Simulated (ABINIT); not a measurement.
NbAgO3 (Pm-3m), treated twice.

```xyz
5
Lattice="4.0240 0.0000 0.0000 0.0000 4.0240 0.0000 0.0000 0.0000 4.0240" Properties=species:S:1:pos:R:3 pbc="T T T"
Nb    0.0000    0.0000    0.0000
Ag    2.0120    2.0120    2.0120
O     2.0120    0.0000    0.0000
O     0.0000    2.0120    0.0000
O     0.0000    0.0000    2.0120
```

The cell and positions are those that the Materials Project relaxed with its own functionals (PBE, PBE+U or r2SCAN), kept fixed.

The first (ABINIT, G0W0 on LDA, norm-conserving files, 2×2×2 mesh, 68 bands, screening to 106.1 eV, Godby-Needs plasmon pole) moved the gap on the mesh from 1.31 eV to 2.42 eV.

**Question.** What gap does the second give (ABINIT, evGW on LDA, norm-conserving files, 2×2×2 mesh, 68 bands, screening to 106.1 eV, Godby-Needs plasmon pole, carried to self-consistency)?

2.71 eV, that is +0.29 eV from the first. Updating W too weakens the screening and widens the gap further.

The 2×2×2 mesh is coarse for this cell, which bears on the long-range parts of exchange and screening.

This is the ideal cubic cell; many perovskites, halides above all, are cubic only on average, and local tilts or off-centring can widen the gap.

Measured cost of this study's runs, whether or not they are used above (ABINIT, LDA, NbAgO3, 5 atoms, cutoff 39 Ha), all on 4 MPI ranks of Arm Neoverse N1, shared host:

| run | k-mesh | bands | screening cutoff | frequencies | runs | wall time |
| --- | --- | --- | --- | --- | --- | --- |
| SCF | 6×6×6 | – | – | – | 1 | 76 s |
| states at fixed density | 2×2×2 | 74 | – | – | 1 | 19 s |
| screening | 2×2×2 | 68 | 3.9 Ha | plasmon pole | 1 | 14 s |
| G0W0 self-energy | 2×2×2 | 68 | 3.9 Ha | plasmon pole | 1 | 11 s |
| screening, one cycle | 2×2×2 | 68 | 3.9 Ha | plasmon pole | 8 | 7.7 to 11 s each |
| evGW self-energy, one cycle | 2×2×2 | 68 | 3.9 Ha | plasmon pole | 4 | 37 s each |

Each time is that of one step. Some steps read the files of earlier runs, which need not all be listed here.

[Paths, hosts, dates, memory and timing lines, banners, echoed tables and standing remarks are left out of the program output.]

[Logs are printed without paths, hosts, clocks, repeated set-up lines and the standing remarks that a program may print on its own settings, such as how far it seeks lower states.]

[Runs of the session that timed out or met a known fault of the program may be left out.]

[Hosts, paths, dates, database ids (printed as entryN), source tags and the programs' standing remarks are cut or masked in the printed files.]

[G0W0 gaps are taken among the corrected bands and points alone; a level outside them can change the order at an edge.]

[Where the unnamed code stands beside ABINIT at settings called matched, ABINIT's density can come from a denser mesh and the files from another edition; pairs whose starting gaps differed by over 0.03 eV were left out, so agreement reads better than it is.]
